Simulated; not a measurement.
## Screening in Al2ZnO4 (Gahnite)

How strongly does Al2ZnO4 (Gahnite) screen? Routes: perturbation theory, a sum over states and the RPA step of G0W0.

Program: an electronic-structure code. Level of theory: linear response on LDA, plane waves, PAW. Results are calculated unless marked as measured.

## 1. The structure

The structure is cubic, space group Fd-3m (No. 227). Conventional cell: a = 8.085 Å, b = 8.085 Å, c = 8.085 Å, α = 90.00°, β = 90.00°, γ = 90.00°. Nearest to Al lie 6 O at 1.91 Å. Nearest to Zn lie 4 O at 1.95 Å. O has 3 Al at 1.91 Å and 1 Zn at 1.95 Å nearest. Farther neighbours and most contacts between anions are not listed.

The cell and positions come from the Crystallography Open Database and are kept as given unless a step says otherwise.

## 2. Response to a homogeneous field

The response to a uniform field gives ε∞, a yardstick for the screening that GW builds on its mesh.

This step: dielectric response by perturbation theory, LDA, plane waves, PAW; PAW set soft_1.

Input file input.yaml:

```yaml
crystal:
  lattice:
    - [0.0, 4.0427, 4.0427]
    - [4.0427, 0.0, 4.0427]
    - [4.0427, 4.0427, 0.0]
  atoms:
    - { symbol: Al, position: [0.125, 0.125, 0.125] }
    - { symbol: Al, position: [0.625, 0.125, 0.125] }
    - { symbol: Al, position: [0.125, 0.125, 0.625] }
    - { symbol: Al, position: [0.125, 0.625, 0.125] }
    - { symbol: Zn, position: [0.75, 0.75, 0.75] }
    - { symbol: Zn, position: [0.5, 0.5, 0.5] }
    - { symbol: O, position: [0.8894, 0.8894, 0.8894] }
    - { symbol: O, position: [0.9182, 0.3606, 0.3606] }
    - { symbol: O, position: [0.8894, 0.8894, 0.3318] }
    - { symbol: O, position: [0.3606, 0.9182, 0.3606] }
    - { symbol: O, position: [0.3318, 0.8894, 0.8894] }
    - { symbol: O, position: [0.3606, 0.3606, 0.3606] }
    - { symbol: O, position: [0.8894, 0.3318, 0.8894] }
    - { symbol: O, position: [0.3606, 0.3606, 0.9182] }
kpoints:
  mp_grid: { grid: [4, 4, 4] }
hamiltonian:
  xc: lda
  pseudopotentials: { kind: paw, paw: { folder: soft_1 }, xc_functional: pbe }
scf:
  occupations: { method: fixed }
dielectric: {}
```

The run is started by

```
dft run input.yaml --threads 3 --pin off --max-ram 92160MiB --backend cuda --events-out ev --progress --plain --runs-dir out --devices 1 --max-vram 13GiB
```

Numbers of over 12 decimals in the logs are rounded to 6 here.

What it wrote:

```text
GPUs: using 1 of 1 available (devices: 1).
Engine: dft, x86_64-unknown-linux-gnu
Pseudopotentials: kind: paw
Pseudopotential: Al, paw, valence charge 3, recommended cutoff 420 eV (normal), soft_1/Al.paw
Pseudopotential: Zn, paw, valence charge 12, recommended cutoff 420 eV (normal), soft_1/Zn.paw
Pseudopotential: O, paw, valence charge 6, recommended cutoff 420 eV (normal), soft_1/O.paw
Functional definition: SPW92
  exchange = slater_x
  correlation = pw_c
device memory: the entry about to start is reckoned to put 3.0 GiB on a device that reports 62.0 GiB free (of which the cap on the GPU budget leaves the run 13.0 GiB)
GPU FFT provider: cuFFT
GPU libraries: cuBLAS 13.8.2, cuFFT 12.4.0, cuSOLVER 12.3.4
Crystal: 14 atoms, lattice volume = 132.143 Å³
Basis set: ecut = 420 eV, 2637 PW (Γ), exchange–correlation on 80×80×80 points (8 copies of the dense FFT grid, shifted against one another)
Bands: 56, of which v1, the nominal top of the filled ones, is band 42 counted from 1 (41 counted from 0)
Symmetry: 48 space group operations
k-points: 13 of 64 (irreducible under 8 space group operations, time reversal used)
Non-local potential: Al, projectors of the file, l = 0: 2, l = 1: 2, l = 2: 1
Non-local potential: Zn, projectors of the file, l = 0: 2, l = 1: 2, l = 2: 3, l = 3: 1
Non-local potential: O, projectors of the file, l = 0: 2, l = 1: 2, l = 2: 1
PAW form: soft (Blöchl's): semilocal exchange-correlation on the pseudo side does not see the compensation charge
PAW frozen core: Al, regenerated for the run's functional, and the local potential with it (the file was generated under x = pbe(κ = 0.804, μ = 0.219515), c = pbe(β = 0.066725))
PAW frozen core: Zn, regenerated for the run's functional, and the local potential with it (the file was generated under x = pbe(κ = 0.804, μ = 0.219515), c = pbe(β = 0.066725))
PAW frozen core: O, regenerated for the run's functional, and the local potential with it (the file was generated under x = pbe(κ = 0.804, μ = 0.219515), c = pbe(β = 0.066725))
PAW one-centre angular grid: Al, 110 points (default); XC on 64 Gauss nodes
PAW one-centre angular grid: Zn, 590 points (default); XC on 64 Gauss nodes
PAW one-centre angular grid: O, 110 points (default); XC on 64 Gauss nodes
Initial density: superposition of atomic densities (chi_scale 0.1, normalization cell, long waves kept (reshape's long-wave potential 0.23 eV rms))
Initial wavefunctions: pseudopotential atomic-orbital guess
GPU buffer pool allocated for 64000 grid points (all kernels)
GPU transforms: local potential and band sums: pruned to the plane-wave sphere, on 40×40×40
Functional: x = slater, c = lda
SCF iter   1: F=—  HF=-13009.701561 eV  |F-HF|=—  |Δ(HF+E_count)|=         —  Δρ=1.23e-1  dr2=1.42e1  ethr=3.10e-3  ⟨swp⟩=4.9  Hψ=2515  notcnv=0  defer=149
preconditioner: auto → Resta (q_TF=auto, 2.530 Å⁻¹)  ε∞=4.0  [insulator: Δε(μ)=4.737 eV  Ē_g=17.115 eV  n_scr=26 (ndim 8)  ℏωp=29.6 eV  f_vac=0.000  ε∞_Penn≈4.0]
SCF iter   2: F=—  HF=-13005.314924 eV  |F-HF|=—  |Δ(HF+E_count)|=    4.39e0  Δρ=3.48e-2  dr2=1.15e0  ethr=3.10e-3  ⟨swp⟩=3.0  Hψ=1480  notcnv=0  defer=153
SCF iter   3: F=—  HF=-13004.721366 eV  |F-HF|=—  |Δ(HF+E_count)|=   5.94e-1  Δρ=1.99e-2  dr2=4.16e-1  ethr=1.37e-3  ⟨swp⟩=2.0  Hψ=1305  notcnv=0  defer=156
SCF iter   4: F=—  HF=-13004.654018 eV  |F-HF|=—  |Δ(HF+E_count)|=   6.73e-2  Δρ=1.04e-2  dr2=6.40e-2  ethr=4.95e-4  ⟨swp⟩=3.0  Hψ=1305  notcnv=0  defer=156
SCF iter   5: F=—  HF=-13004.663668 eV  |F-HF|=—  |Δ(HF+E_count)|=   9.65e-3  Δρ=3.86e-3  dr2=8.95e-3  ethr=7.62e-5  ⟨swp⟩=2.7  Hψ=1142  notcnv=0  defer=156
SCF iter   6: F=—  HF=-13004.661053 eV  |F-HF|=—  |Δ(HF+E_count)|=   2.61e-3  Δρ=8.98e-4  dr2=4.85e-4  ethr=1.06e-5  ⟨swp⟩=3.0  Hψ=1140  notcnv=0  defer=156
SCF iter   7: F=—  HF=-13004.661168 eV  |F-HF|=—  |Δ(HF+E_count)|=   1.15e-4  Δρ=1.07e-4  dr2=9.87e-6  ethr=5.77e-7  ⟨swp⟩=2.0  Hψ=1088  notcnv=0  defer=148
SCF iter   8: F=—  HF=-13004.661179 eV  |F-HF|=—  |Δ(HF+E_count)|=   1.10e-5  Δρ=1.65e-5  dr2=3.20e-7  ethr=1.17e-8  ⟨swp⟩=2.0  Hψ=1151  notcnv=0  defer=120
SCF iter   9: F=—  HF=-13004.661179 eV  |F-HF|=—  |Δ(HF+E_count)|=   1.46e-8  Δρ=3.73e-6  dr2=1.58e-8  ethr=3.81e-10  ⟨swp⟩=2.7  Hψ=1226  notcnv=0  defer=120
SCF iter  10: F=—  HF=-13004.661179 eV  |F-HF|=—  |Δ(HF+E_count)|=  7.66e-10  Δρ=3.88e-7  dr2=1.69e-10  ethr=1.89e-11  ⟨swp⟩=2.4  Hψ=1136  notcnv=0  defer=120
SCF iter  11: F=-13004.661179 eV  HF=-13004.661179 eV  |F-HF|=1.27e-11  |Δ(HF+E_count)|=  9.09e-12  Δρ=1.24e-7  dr2=1.16e-11  ethr=1.00e-12  ⟨swp⟩=14.3  Hψ=3514  notcnv=0
SCF 1 converged in 11 iterations: F = -13004.661179 eV  dr2 = 1.16e-11
  greatest PAW one-centre occupation: 0.988 electrons in one spin orbital (limit 2), on the Zn atom at site 5 (counted from 0), in its partial waves of l = 2
the response reads at least the filled bands of the reference SCF and the lowest empty band at each k-point, and that SCF's band table does not vouch for those bands. The notice of the band table in this run's record says why
device memory: the entry about to start is reckoned to put 0.8 GiB on a device that reports 66.2 GiB free (of which the cap on the GPU budget leaves the run 13.0 GiB)
NSCF: frozen V_eff on 1 k-points
device memory: the entry about to start is reckoned to put 0.1 GiB (of the 0.1 GiB reckoned in all, the device holds 0.1 GiB already) on a device that reports 66.8 GiB free (of which the cap on the GPU budget leaves the run 13.0 GiB)
device memory: the entry about to start is reckoned to put 1.7 GiB (of the 1.8 GiB reckoned in all, the device holds 0.1 GiB already) on a device that reports 66.8 GiB free (of which the cap on the GPU budget leaves the run 13.0 GiB)
DFPT response loops at Γ: preconditioner auto → none (the input reference at scf.mixing.eps_inf says where Resta's filter doesn't serve); β = 0.50; Broyden in place of MSR1
── the response to a field inside a basis, on 4×4×4 k-points: an SCF that follows is theirs, and a resumed run solves both again ──
device memory: the entry about to start is reckoned to put 0.4 GiB on a device that reports 56.7 GiB free (of which the cap on the GPU budget leaves the run 13.0 GiB)
GPU FFT provider: cuFFT
GPU libraries: cuBLAS 13.8.2, cuFFT 12.4.0, cuSOLVER 12.3.4
Bands: 43, of which v1, the nominal top of the filled ones, is band 42 counted from 1 (41 counted from 0)
k-points: 10 of 64 (irreducible under 12 space group operations)
Initial density: handed on by an earlier stage of this run
Initial wavefunctions: pseudopotential atomic-orbital guess (no wavefunctions were taken with the density)
GPU buffer pool allocated for 64000 grid points (all kernels)
GPU transforms: band sums: pruned to the plane-wave sphere, on 40×40×40
Eigensolver: Dense (10 Hₖ)
SCF iter   1: F=—  HF=-13004.272012 eV  |F-HF|=—  |Δ(HF+E_count)|=         —  Δρ=6.24e-4  dr2=1.55e-4  ethr=1.00e-1
preconditioner: auto → Resta (q_TF=auto, 2.530 Å⁻¹)  ε∞=7.3  [insulator: Δε(μ)=4.311 eV  Ē_g=11.762 eV  n_scr=26 (ndim 8)  ℏωp=29.6 eV  f_vac=0.000  ε∞_Penn≈7.3]
SCF iter   2: F=—  HF=-13004.272021 eV  |F-HF|=—  |Δ(HF+E_count)|=   8.97e-6  Δρ=3.56e-4  dr2=6.19e-5  ethr=1.84e-7
SCF iter   3: F=—  HF=-13004.272025 eV  |F-HF|=—  |Δ(HF+E_count)|=   3.91e-6  Δρ=1.19e-4  dr2=7.18e-6  ethr=7.37e-8
SCF iter   4: F=—  HF=-13004.272021 eV  |F-HF|=—  |Δ(HF+E_count)|=   3.63e-6  Δρ=2.37e-5  dr2=5.22e-7  ethr=8.55e-9
SCF iter   5: F=—  HF=-13004.272021 eV  |F-HF|=—  |Δ(HF+E_count)|=   7.47e-8  Δρ=1.53e-5  dr2=1.81e-7  ethr=6.21e-10
SCF iter   6: F=-13004.272021 eV  HF=-13004.272021 eV  |F-HF|=1.44e-9  |Δ(HF+E_count)|=   1.60e-9  Δρ=2.08e-6  dr2=5.76e-9  ethr=2.15e-10
SCF 1 converged in 6 iterations: F = -13004.272021 eV  dr2 = 5.76e-9
device memory: the entry about to start is reckoned to put 0.1 GiB on a device that reports 56.3 GiB free (of which the cap on the GPU budget leaves the run 12.9 GiB)
device memory: the entry about to start is reckoned to put 2.1 GiB on a device that reports 55.9 GiB free (of which the cap on the GPU budget leaves the run 12.8 GiB)
DFPT response loops at Γ: mixed as the last ones told, above
SCF converged after 11 iterations
Free energy (F): -13004.661179 eV
Harris-Foulkes:  -13004.661179 eV  (|F-HF|=1.27e-11)
Internal energy: -13004.661179 eV  (E = F + TS)
E sigma→0 (E₀):  -13004.661179 eV
Fermi energy:    7.098527 eV
--- Per-component energies (eV) ---
  E_band       = 109.499583
  E_kinetic    = 1763.100757
  E_local      = -6581.676300  (includes V_loc(G=0)·N_el)
  E_nonlocal   = 2128.804272
  E_hartree    = 2492.603234
  E_xc         = -878.194447
  E_vxc        = -958.478500  (∫ρ·V_xc dr)
  E_paw        = -6653.970607  (= ΣΔE_a)
  E_vpaw       = -1227.463090  (= ΣTr[D̂ρ^β])
  E_aug_tail   = 0.006221  (compensation charges beyond the density's cutoff)
  E_ewald      = -5279.446833
  E_core_change = 4.112525  (= ΣΔE_core)
  E_smearing   = -0.000000  (= −TS)
  E_closure    = 0.000000  (closes the sum)
  Σ components = -13004.661179   (vs F -13004.661179, Δ=0.00e0)
--- Band table (eV; the first three rows and the last of 13) ---
  k-point 0: bands = [... 38 lower, 6.5782, 7.0985, 7.0985, 7.0985, 11.1159, 14.2554, 14.7737, 14.7737, ... 10 higher]
  k-point 1: bands = [... 38 lower, 6.5675, 6.5675, 7.0134, 7.0134, 12.0256, 14.0475, 15.2166, 15.2270, ... 10 higher]
  k-point 2: bands = [... 38 lower, 6.6884, 6.6884, 6.8003, 6.8003, 13.2348, 13.4334, 15.3817, 15.8160, ... 10 higher]
  k-point 12: bands = [... 38 lower, 6.4121, 6.4121, 6.4859, 6.4859, 13.9891, 13.9891, 15.5665, 15.5665, ... 10 higher]
--- Dielectric response (ions clamped): 3 representative field directions + reference, inside a basis on a mesh of 64 k-points (Σ response iterations 15) ---
  ε∞ (high-frequency dielectric tensor):
        3.463006     0.000000     0.000000
        0.000000     3.463006    -0.000000
        0.000000    -0.000000     3.463006
  Born effective charges Z* (e; rows j = field, columns β = displacement):
    site 0:
         2.91037    0.13649    0.13649
         0.13649    2.91037    0.13649
         0.13649    0.13649    2.91037
    site 1:
         2.91037   -0.13649   -0.13649
        -0.13649    2.91037    0.13649
        -0.13649    0.13649    2.91037
    site 2:
         2.91037    0.13649   -0.13649
         0.13649    2.91037   -0.13649
        -0.13649   -0.13649    2.91037
    site 3:
         2.91037   -0.13649    0.13649
        -0.13649    2.91037   -0.13649
         0.13649   -0.13649    2.91037
    site 4:
         2.07554   -0.00000    0.00000
        -0.00000    2.07554   -0.00000
         0.00000    0.00000    2.07554
    site 5:
         2.07554   -0.00000   -0.00000
        -0.00000    2.07554    0.00000
         0.00000    0.00000    2.07554
    site 6:
        -1.97407   -0.13342   -0.13342
        -0.13342   -1.97407   -0.13342
        -0.13342   -0.13342   -1.97407
    site 7:
        -1.97407    0.13342    0.13342
         0.13342   -1.97407   -0.13342
         0.13342   -0.13342   -1.97407
    site 8:
        -1.97407   -0.13342    0.13342
        -0.13342   -1.97407    0.13342
         0.13342    0.13342   -1.97407
    site 9:
        -1.97407    0.13342   -0.13342
         0.13342   -1.97407    0.13342
        -0.13342    0.13342   -1.97407
    site 10:
        -1.97407    0.13342    0.13342
         0.13342   -1.97407   -0.13342
         0.13342   -0.13342   -1.97407
    site 11:
        -1.97407   -0.13342   -0.13342
        -0.13342   -1.97407   -0.13342
        -0.13342   -0.13342   -1.97407
    site 12:
        -1.97407    0.13342   -0.13342
         0.13342   -1.97407    0.13342
        -0.13342    0.13342   -1.97407
    site 13:
        -1.97407   -0.13342    0.13342
        -0.13342   -1.97407    0.13342
         0.13342    0.13342   -1.97407
  Z* charge neutrality: 8.339e-3 e pre-enforcement
  solved inside a basis spanned on kpoints, on 4×4×4 k-points, its susceptibility summed on 8×8×8: ε∞ is read to err by 1.5e-2, Z* by 1.4e-2 e (field_mesh: kpoints solves on kpoints); Z* is corrected for what the basis lacks
```

Run time: 27 s. Hardware: 1 × NVIDIA H100 80GB HBM3 (shared by 6 runs) with 3 threads of AMD EPYC 7R13 (Zen 3), shared host; peak memory 1.4 GiB; 39 s of CPU time.

The column dr2 measures how far the density is from self-consistency, as an energy; F and HF (Harris–Foulkes) agree once it is small.

Numbers from this step:

| Quantity | Value |
| --- | --- |
| stated error of ε∞ | 0.015 |

One over ε∞ averages 0.29, somewhat over the quarter of exact exchange in PBE0.

High-frequency dielectric tensor:

```
3.46 0.00 0.00
0.00 3.46 0.00
0.00 0.00 3.46
```

Born effective charge (e), principal values of the symmetric part by kind of site:

```tsv
atom	atoms with these values	low	middle	high	mean
Al1	4	2.77	2.77	3.18	2.91
Zn5	2	2.08	2.08	2.08	2.08
O7	8	-2.24	-1.84	-1.84	-1.97
```

In full for Al1:

```
2.91 0.14 0.14
0.14 2.91 0.14
0.14 0.14 2.91
```

## 3. Independent-particle spectrum

The independent-particle spectrum shows where the oscillator strength lies, before excitons and local fields.

This step: independent-particle optics on LDA, plane waves, PAW; PAW set soft_1.

input.yaml: that of step 2 with these lines changed.

```diff
@@ -21,3 +21,3 @@
 kpoints:
-  mp_grid: { grid: [4, 4, 4] }
+  mp_grid: { grid: [6, 6, 6] }
 hamiltonian:
@@ -27,2 +27,4 @@
   occupations: { method: fixed }
-dielectric: {}
+  n_extra_bands: 90
+output:
+  optics: { e_range: [0, 25], de: 0.1, sigma: 0.2 }
```

What it wrote:

```text
[...]
GPUs: using 1 of 1 available (devices: 1).
[...]
GPU FFT provider: cuFFT
GPU libraries: cuBLAS 13.8.2, cuFFT 12.4.0, cuSOLVER 12.3.4
Crystal: 14 atoms, lattice volume = 132.143 Å³
Basis set: ecut = 420 eV, 2637 PW (Γ)
Bands: 132, of which v1, the nominal top of the filled ones, is band 42 counted from 1 (41 counted from 0)
Symmetry: 48 space group operations
[...]
k-points: 16 of 216
[...]
GPU buffer pool allocated for 64000 grid points (all kernels)
[...]
SCF iter   1: F=—  HF=-13009.703324 eV  |F-HF|=—  |Δ(HF+E_count)|=         —  Δρ=1.23e-1  dr2=1.42e1  ethr=3.10e-3  ⟨swp⟩=4.9  Hψ=7756  notcnv=0  defer=1386
[...]
SCF iter  11: F=-13004.661319 eV  HF=-13004.661319 eV  |F-HF|=0.00e0  |Δ(HF+E_count)|=  1.46e-11  Δρ=2.61e-8  dr2=5.05e-13  ethr=1.00e-12  ⟨swp⟩=14.2  Hψ=18221  notcnv=0
SCF 1 converged in 11 iterations: F = -13004.661319 eV  dr2 = 5.05e-13
[...]
Optics k sum: 0 of 16 k-points
Optics k sum: 1 of 16 k-points
[...]
Optics k sum: 16 of 16 k-points
[...]
SCF converged after 11 iterations
Free energy (F): -13004.661319 eV
[...]
Internal energy: -13004.661319 eV  (E = F + TS)
E sigma→0 (E₀):  -13004.661319 eV
Fermi energy:    7.098451 eV
[...]
--- Band table (eV; the first three rows and the last of 16) ---
  k-point 0: bands = [... 38 lower, 6.5781, 7.0985, 7.0985, 7.0985, 11.1159, 14.2554, 14.7737, 14.7737, ... 86 higher]
  k-point 1: bands = [... 38 lower, 6.5652, 6.5866, 7.0650, 7.0650, 11.5818, 14.1609, 14.9890, 14.9890, ... 86 higher]
  k-point 2: bands = [... 38 lower, 6.5922, 6.5922, 6.9395, 6.9395, 12.4957, 13.8831, 15.2873, 15.4959, ... 86 higher]
  k-point 15: bands = [... 38 lower, 6.3782, 6.3782, 6.5293, 6.5293, 13.9651, 13.9651, 15.6388, 15.6388, ... 86 higher]
```

It took 23 s on 1 × NVIDIA H100 80GB HBM3 (shared by 6 runs) with 3 threads; peak memory 1.8 GiB; 26 s of CPU time.

Numbers from this step:

```yaml
eps_infinity_without_local_fields_xx_yy_zz: 3.589, 3.589, 3.589
electrons_in_the_f_sum_xx_yy_zz: 49.74, 49.74, 49.74
bands_in_the_explicit_sum_the_static_value_is_completed_to_all_bands: 132
```

The sum gives ε∞ = 3.59 without local fields.

(Part 1 of 2 ends here.)

[Paths, hosts, dates, memory and timing lines, banners, echoed tables and standing remarks are left out of the program output.]

[Logs are printed without paths, hosts, clocks, repeated set-up lines and the standing remarks that a program may print on its own settings, such as how far it seeks lower states.]

[Runs of the session that timed out or met a known fault of the program may be left out.]

[Cells called generated may have been cut or substituted from an entry of the Crystallography Open Database or the Materials Project.]

[Hosts, paths, dates, database ids (printed as entryN), source tags and the programs' standing remarks are cut or masked in the printed files.]
